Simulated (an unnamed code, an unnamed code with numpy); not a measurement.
# AcCl3: photoexcited carriers and the lattice, part 2 of 2

What does a dense electron–hole plasma do to the lattice of AcCl3?

unnamed code; DFT LDA, scalar-relativistic, plane waves, PAW.

So far. Step 3 (Ground state, excited electrons 0 e/cell): At this level the gap is 4.93 eV on the k-mesh of the self-consistent run, which can miss the band edges.

The database entry behind the starting cell is an old determination (1948), so it need not match the best structure at ambient conditions.

## 4. Phonons, excited electrons 0 e/cell

Small displacements give forces, and their differences give the force constants; the supercell sets the range that they can have.

Input file input.yaml:

```yaml
crystal:
  lattice:
    - [7.6300000976, 0.0, 0.0]
    - [-3.8150000488, 6.6077739154, 0.0]
    - [0.0, 0.0, 4.56]
  atoms:
    - { symbol: Ac, position: [0.3333333333, 0.6666666667, 0.25] }
    - { symbol: Ac, position: [0.6666666667, 0.3333333333, 0.75] }
    - { symbol: Cl, position: [0.395623628, 0.3092786032, 0.25] }
    - { symbol: Cl, position: [0.0863450248, 0.395623628, 0.75] }
    - { symbol: Cl, position: [0.6907213968, 0.0863450248, 0.25] }
    - { symbol: Cl, position: [0.604376372, 0.6907213968, 0.75] }
    - { symbol: Cl, position: [0.9136549752, 0.604376372, 0.25] }
    - { symbol: Cl, position: [0.3092786032, 0.9136549752, 0.75] }
kpoints:
  mp_grid: { grid: [6, 6, 8] }
hamiltonian:
  xc: lda
scf:
  occupations: { method: fermi_dirac, width: 0.026 }
  n_extra_bands: 14
output:
  eigenvalues: true
phonons:
  method: fd
  supercell: [1, 1, 1]
```

Launch:

```console
$ dft run input.yaml --threads 4 --pin off --max-ram 9216MiB --backend cpu --events-out ev --progress --plain --runs-dir out
```

Numbers of over 12 decimals in the logs are rounded to 6 here.

The program printed:

```text
[...]
Crystal: 8 atoms, lattice volume = 229.903 Å³
Basis set: ecut = 590 eV, 7471 PW (Γ)
Bands: 56, of which v1, the nominal top of the filled ones, is band 42 counted from 1 (41 counted from 0)
Symmetry: 12 space group operations
k-points: 40 of 288
[...]
SCF iter   1: F=—  HF=-37645.718556 eV  |F-HF|=—  |Δ(HF+E_count)|=         —  Δρ=7.17e-2  dr2=3.21e1  ethr=3.10e-3  ⟨swp⟩=17.2  Hψ=17270  notcnv=0
[...]
SCF iter  12: F=-37636.969891 eV  HF=-37636.969891 eV  |F-HF|=1.46e-11  |Δ(HF+E_count)|=  1.46e-11  Δρ=3.17e-8  dr2=2.27e-12  ethr=1.00e-12  ⟨swp⟩=4.7  Hψ=6704  notcnv=0
SCF 1 converged in 12 iterations: F = -37636.969891 eV  dr2 = 2.27e-12
[...]
Symmetry: 1 space group operations
k-points: 148 of 288 (time reversal used)
[...]
SCF iter   7: F=-37636.969871 eV  HF=-37636.969871 eV  |F-HF|=0.00e0  |Δ(HF+E_count)|=  2.18e-11  Δρ=3.03e-8  dr2=2.92e-12  ethr=1.00e-12  ⟨swp⟩=7.0  Hψ=38775  notcnv=0
SCF 2 converged in 7 iterations: F = -37636.969871 eV  dr2 = 2.92e-12
[...]
SCF iter   3: F=-37636.969871 eV  HF=-37636.969871 eV  |F-HF|=7.28e-12  |Δ(HF+E_count)|=  1.46e-11  Δρ=7.41e-8  dr2=5.23e-12  ethr=1.00e-12  ⟨swp⟩=6.0  Hψ=44340  notcnv=0
SCF 3 converged in 3 iterations: F = -37636.969871 eV  dr2 = 5.23e-12
Symmetry: 2 space group operations
k-points: 100 of 288 (time reversal used)
[...]
SCF iter   7: F=-37636.969878 eV  HF=-37636.969878 eV  |F-HF|=7.28e-12  |Δ(HF+E_count)|=  7.28e-12  Δρ=1.37e-8  dr2=4.82e-13  ethr=1.00e-12  ⟨swp⟩=6.3  Hψ=24572  notcnv=0
SCF 4 converged in 7 iterations: F = -37636.969878 eV  dr2 = 4.82e-13
[...]
SCF iter   3: F=-37636.969878 eV  HF=-37636.969878 eV  |F-HF|=0.00e0  |Δ(HF+E_count)|=  1.46e-11  Δρ=1.91e-8  dr2=5.84e-13  ethr=1.00e-12  ⟨swp⟩=6.0  Hψ=26686  notcnv=0
SCF 5 converged in 3 iterations: F = -37636.969878 eV  dr2 = 5.84e-13
[...]
SCF iter   7: F=-37636.969881 eV  HF=-37636.969881 eV  |F-HF|=7.28e-12  |Δ(HF+E_count)|=    0.00e0  Δρ=1.59e-8  dr2=8.64e-13  ethr=1.00e-12  ⟨swp⟩=6.0  Hψ=36274  notcnv=0
SCF 6 converged in 7 iterations: F = -37636.969881 eV  dr2 = 8.64e-13
[...]
SCF iter   3: F=-37636.969881 eV  HF=-37636.969881 eV  |F-HF|=2.18e-11  |Δ(HF+E_count)|=  2.18e-11  Δρ=1.81e-8  dr2=5.98e-13  ethr=1.00e-12  ⟨swp⟩=6.0  Hψ=38606  notcnv=0
SCF 7 converged in 3 iterations: F = -37636.969881 eV  dr2 = 5.98e-13
SCF converged after 12 iterations
Free energy (F): -37636.969891 eV
[...]
Internal energy: -37636.969891 eV  (E = F + TS)
E sigma→0 (E₀):  -37636.969891 eV
Fermi energy:    6.976196 eV
[...]
--- Forces (eV/Å), atoms counted from 1 ---
  atom   1  Ac     0.00000000    -0.00000000     0.00000000
  atom   2  Ac    -0.00000000     0.00000000    -0.00000000
  atom   3  Cl     0.00003401     0.00003021    -0.00000000
  atom   4  Cl    -0.00000915     0.00004456     0.00000000
  atom   5  Cl    -0.00004317     0.00001435     0.00000000
  atom   6  Cl    -0.00003401    -0.00003021     0.00000000
  atom   7  Cl     0.00000915    -0.00004456    -0.00000000
  atom   8  Cl     0.00004317    -0.00001435    -0.00000000
  max |Σ_I F_I| component: 1.73e-18 eV/Å
--- Band table (eV; the first three rows and the last of 40) ---
  k-point 0: bands = [... 38 lower, 4.0303, 4.3806, 4.4084, 4.4084, 9.4176, 10.0103, 10.0103, 10.1044, ... 10 higher]
  k-point 1: bands = [... 38 lower, 4.0081, 4.1477, 4.3338, 4.3338, 9.5089, 9.9734, 9.9734, 10.4105, ... 10 higher]
  k-point 2: bands = [... 38 lower, 3.7546, 3.9302, 4.1884, 4.1884, 9.7474, 10.0094, 10.0094, 10.6694, ... 10 higher]
  k-point 39: bands = [... 38 lower, 3.9653, 3.9653, 4.1893, 4.1893, 10.7111, 10.7111, 10.7854, 10.7854, ... 10 higher]
--- Phonons: 6 displaced members + reference (amplitude 0.0025 Å, Σ member SCF iterations 30) ---
  symmetry images taken by strict's conditions (phonons.symmetry_images: auto; settled by no image being taken that strict refuses); asymmetry of the core-correction force 1.4e-8 eV/Å at the most on a site, 9.0e-8 eV/Å summed over every site of the supercell
  ASR residual: 4.660e-4 → 0.000e0 eV/Å²; symmetrization residual: 1.455e-4 eV/Å²
  largest component of a force at the reference: 4.5e-5 eV/Å
  ASR residual per site (eV/Å²): 4.66e-4 4.66e-4 1.62e-4 1.42e-4 1.74e-4 1.62e-4 1.42e-4 1.74e-4
  Γ frequencies (cm⁻¹): 0.00 0.00 0.00 62.82 86.25 86.25 115.58 136.49 143.13 143.13 146.86 146.86 148.54 148.54 160.07 172.87 172.87 173.68 173.68 185.66 192.05 192.25 192.25 235.70
  density of states and harmonic sums: on the 10×10×14 q-mesh, interpolated from the force constants of a 1×1×1 supercell (no non-analytic term)
  largest difference from the sums on the solved wave vectors: F 6.57e-1 eV, S 9.15e-4 and C_V 2.58e-4 eV/K
  zero-point energy: 0.208588 eV/cell   skipped modes (ω ≤ 0): 3   left out of the sums: 8.93e-5 of the cell's modes: C_V's classical limit lies that fraction below 3 k_B per atom; for a crystal, a wire or a layer, F and S can be off by more, and a phonons.interpolated_qmesh denser along its periods is the remedy for the sampling
```

Run time: 5.7 min. Hardware: 4 threads of Arm Neoverse V1, shared host; peak memory 2.7 GiB.

Numbers from this step:

```
point group : 6/m
```

## 5. Self-consistent run, excited carriers

input.yaml: that of step 4 with these lines changed.

```diff
@@ -19,8 +19,8 @@
 scf:
-  occupations: { method: fermi_dirac, width: 0.026 }
+  occupations: { method: fermi_dirac, width: 0.026, conduction_electrons: 0.08 }
   n_extra_bands: 14
 output:
+  forces: true
+  stress: true
   eigenvalues: true
-phonons:
-  method: fd
-  supercell: [1, 1, 1]
+  populations: true
```

The program printed:

```text
[...]
Crystal: 8 atoms, lattice volume = 229.903 Å³
Basis set: ecut = 590 eV, 7471 PW (Γ)
Bands: 57, of which v1, the nominal top of the filled ones, is band 42 counted from 1 (41 counted from 0)
Symmetry: 12 space group operations
[...]
k-points: 40 of 288
[...]
k-point 39: bands = [... 38 lower, 3.9473, 3.9473, 4.1710, 4.1710, 10.7201, 10.7201, 10.7940, 10.7940, ... 11 higher]
--- Löwdin populations: 8 sites ---
  site symbol       q [e]
     0     Ac     20.6230
     1     Ac     20.6230
     2     Cl      7.1015
     3     Cl      7.1015
     4     Cl      7.1015
     5     Cl      7.1015
     6     Cl      7.1015
     7     Cl      7.1015
  spilling = 0.001726 (of n_electrons = 84.000000)
[key lines of the parts left out:]
SCF converged after 10 iterations
Free energy (F): -37636.566770 eV
Fermi energy:    7.016735 (holes 4.441249, electrons 9.592221) eV
P = ⅓ Tr σ = -1.8644 GPa (-18.644 kbar)
```

It took 29 s on 4 threads; peak memory 1.4 GiB; 1.9 min of CPU time.

## 6. Phonons, excited electrons 0.08 e/cell

input.yaml: that of step 5 with these lines changed.

```diff
@@ -22,5 +22,5 @@
 output:
-  forces: true
-  stress: true
   eigenvalues: true
-  populations: true
+phonons:
+  method: fd
+  supercell: [1, 1, 1]
```

The program printed:

```text
[...]
Crystal: 8 atoms, lattice volume = 229.903 Å³
Basis set: ecut = 590 eV, 7471 PW (Γ)
Bands: 57, of which v1, the nominal top of the filled ones, is band 42 counted from 1 (41 counted from 0)
Symmetry: 12 space group operations
k-points: 40 of 288
[...]
SCF iter   1: F=—  HF=-37645.539429 eV  |F-HF|=—  |Δ(HF+E_count)|=         —  Δρ=7.30e-2  dr2=3.33e1  ethr=3.10e-3  ⟨swp⟩=16.2  Hψ=17212  notcnv=0
[...]
k-point 1: bands = [... 38 lower, 3.9873, 4.1339, 4.3136, 4.3136, 9.5142, 9.9797, 9.9797, 10.4085, ... 11 higher]
  k-point 2: bands = [... 38 lower, 3.7376, 3.9092, 4.1686, 4.1686, 9.7542, 10.0160, 10.0160, 10.6772, ... 11 higher]
  k-point 39: bands = [... 38 lower, 3.9473, 3.9473, 4.1709, 4.1709, 10.7201, 10.7201, 10.7940, 10.7940, ... 11 higher]
[...]
ASR residual: 7.896e-4 → 0.000e0 eV/Å²; symmetrization residual: 3.647e-4 eV/Å²
  largest component of a force at the reference: 2.3e-2 eV/Å
[...]
[key lines of the parts left out:]
SCF converged after 12 iterations
Free energy (F): -37636.566770 eV
Fermi energy:    7.016730 (holes 4.441238, electrons 9.592222) eV
```

Run time: 6.1 min. Hardware: 4 threads; peak memory 2.8 GiB.

## 7. Self-consistent run, excited carriers

input.yaml: that of step 6 with these lines changed.

```diff
@@ -19,8 +19,8 @@
 scf:
-  occupations: { method: fermi_dirac, width: 0.026, conduction_electrons: 0.08 }
+  occupations: { method: fermi_dirac, width: 0.026, conduction_electrons: 0.32 }
   n_extra_bands: 14
 output:
+  forces: true
+  stress: true
   eigenvalues: true
-phonons:
-  method: fd
-  supercell: [1, 1, 1]
+  populations: true
```

The program printed:

```text
[...]
Crystal: 8 atoms, lattice volume = 229.903 Å³
Basis set: ecut = 590 eV, 7471 PW (Γ)
Bands: 57, of which v1, the nominal top of the filled ones, is band 42 counted from 1 (41 counted from 0)
Symmetry: 12 space group operations
[...]
k-points: 40 of 288
[...]
k-point 39: bands = [... 38 lower, 3.8934, 3.8934, 4.1154, 4.1154, 10.7519, 10.7519, 10.8237, 10.8237, ... 11 higher]
--- Löwdin populations: 8 sites ---
  site symbol       q [e]
     0     Ac     20.6830
     1     Ac     20.6830
     2     Cl      7.0791
     3     Cl      7.0791
     4     Cl      7.0791
     5     Cl      7.0791
     6     Cl      7.0791
     7     Cl      7.0791
  spilling = 0.001895 (of n_electrons = 84.000000)
[key lines of the parts left out:]
SCF converged after 11 iterations
Free energy (F): -37635.286472 eV
Fermi energy:    7.059336 (holes 4.326670, electrons 9.792003) eV
P = ⅓ Tr σ = -1.7327 GPa (-17.327 kbar)
```

Wall time 32 s (4 threads); peak memory 1.4 GiB; 2.1 min of CPU time.

## 8. Phonons, excited electrons 0.32 e/cell

input.yaml: that of step 7 with these lines changed.

```diff
@@ -22,5 +22,5 @@
 output:
-  forces: true
-  stress: true
   eigenvalues: true
-  populations: true
+phonons:
+  method: fd
+  supercell: [1, 1, 1]
```

The program printed:

```text
[...]
Crystal: 8 atoms, lattice volume = 229.903 Å³
Basis set: ecut = 590 eV, 7471 PW (Γ)
Bands: 57, of which v1, the nominal top of the filled ones, is band 42 counted from 1 (41 counted from 0)
Symmetry: 12 space group operations
k-points: 40 of 288
[...]
SCF iter   1: F=—  HF=-37644.970172 eV  |F-HF|=—  |Δ(HF+E_count)|=         —  Δρ=7.70e-2  dr2=3.71e1  ethr=3.10e-3  ⟨swp⟩=16.2  Hψ=17212  notcnv=0
[...]
largest component of a force at the reference: 6.6e-2 eV/Å
[...]
zero-point energy: 0.191597 eV/cell   skipped modes (ω ≤ 0): 42, of them read as no rigid motion or as one in doubt: 39 (2.271e-1 modes/cell left out, lowest -20.28 cm⁻¹)   left out of the sums: 9.55e-3 of the cell's modes: C_V's classical limit lies that fraction below 3 k_B per atom; for a crystal, a wire or a layer, F and S can be off by more, and a phonons.interpolated_qmesh denser along its periods is the remedy for the sampling
[key lines of the parts left out:]
SCF converged after 13 iterations
Free energy (F): -37635.286472 eV
Fermi energy:    7.059353 (holes 4.326661, electrons 9.792044) eV
```

The job ended after 6.8 min (4 threads; peak memory 2.8 GiB; 27 min of CPU time).

## 9. The series

This step: DFT LDA, scalar-relativistic, plane waves, PAW (unnamed code with numpy post-processing).

At the cell of the ground state; adiabatic phonons, no LO-TO term. Series, by row:

| x electrons a cell held in the conduction bands (e/cell) | carriers (cm^-3) | pressure change (GPa) | gap between the band sets (eV) | Fermi level - valence top (eV) | largest force component (eV/Å) | highest Γ mode (cm⁻¹) | lowest optical Γ mode (cm⁻¹) | lowest mode off Γ (cm⁻¹) |
| --- | --- | --- | --- | --- | --- | --- | --- | --- |
| 0 | 0 | 0 | 4.933 | - | 0 | 235.7 | 62.8 | - |
| 0.08 | 3.48e20 | 0.034 | 4.959 | - | 0.0227 | 227.6 | 62.9 | - |
| 0.32 | 1.39e21 | 0.166 | 5.038 | - | 0.0659 | 205.1 | 21.2 | - |

Table of frequency by x electrons a cell held in the conduction bands:

| x electrons a cell held in the conduction bands (e/cell) | highest Γ mode (cm⁻¹) | lowest optical Γ mode (cm⁻¹) |
| --- | --- | --- |
| 0.000 | 236 | 62.8 |
| 0.080 | 228 | 62.9 |
| 0.320 | 205 | 21.2 |

## 10. Results

* x electrons a cell held in the conduction bands (e/cell), first and last: 0 and 0.32
* carriers (cm^-3), first and last: 0 and 1.39e21
* pressure change (GPa), first and last: 0 and 0.166
* gap between the band sets (eV), first and last: 4.933 and 5.038
* largest force component (eV/Å), first and last: 0 and 0.0659
* highest Γ mode (cm⁻¹), first and last: 235.7 and 205.1
* lowest optical Γ mode (cm⁻¹), first and last: 62.8 and 21.2

**Reading.** With 0.32 excited electrons a cell the highest zone-centre frequency falls by 13.0 %. The highest zone-centre frequency goes from 236 to 205 cm⁻¹ at the last point. At the last point the carriers raise the mean pressure on the clamped cell by 0.2 GPa. Frequencies are ranked by size, not followed by pattern, so where modes cross a single mode can soften far more than these figures show. In the members of the series only the zone centre was solved for the phonons. The ions stay at their ground-state places. The gap column is the Kohn–Sham value and leaves out the change in screened exchange among the carriers. Electrons and holes keep separate Fermi levels, as after a light pulse and before recombination. Spin–orbit coupling is left out, which can shift and split bands of the heavier elements.

[Launcher and loader lines and one remark on files are left out of these logs.]

[Logs are printed without paths, hosts, clocks, repeated set-up lines and the standing remarks that a program may print on its own settings, such as how far it seeks lower states.]

[Hosts, paths, dates, database ids (printed as entryN), source tags and the programs' standing remarks are cut or masked in the printed files.]
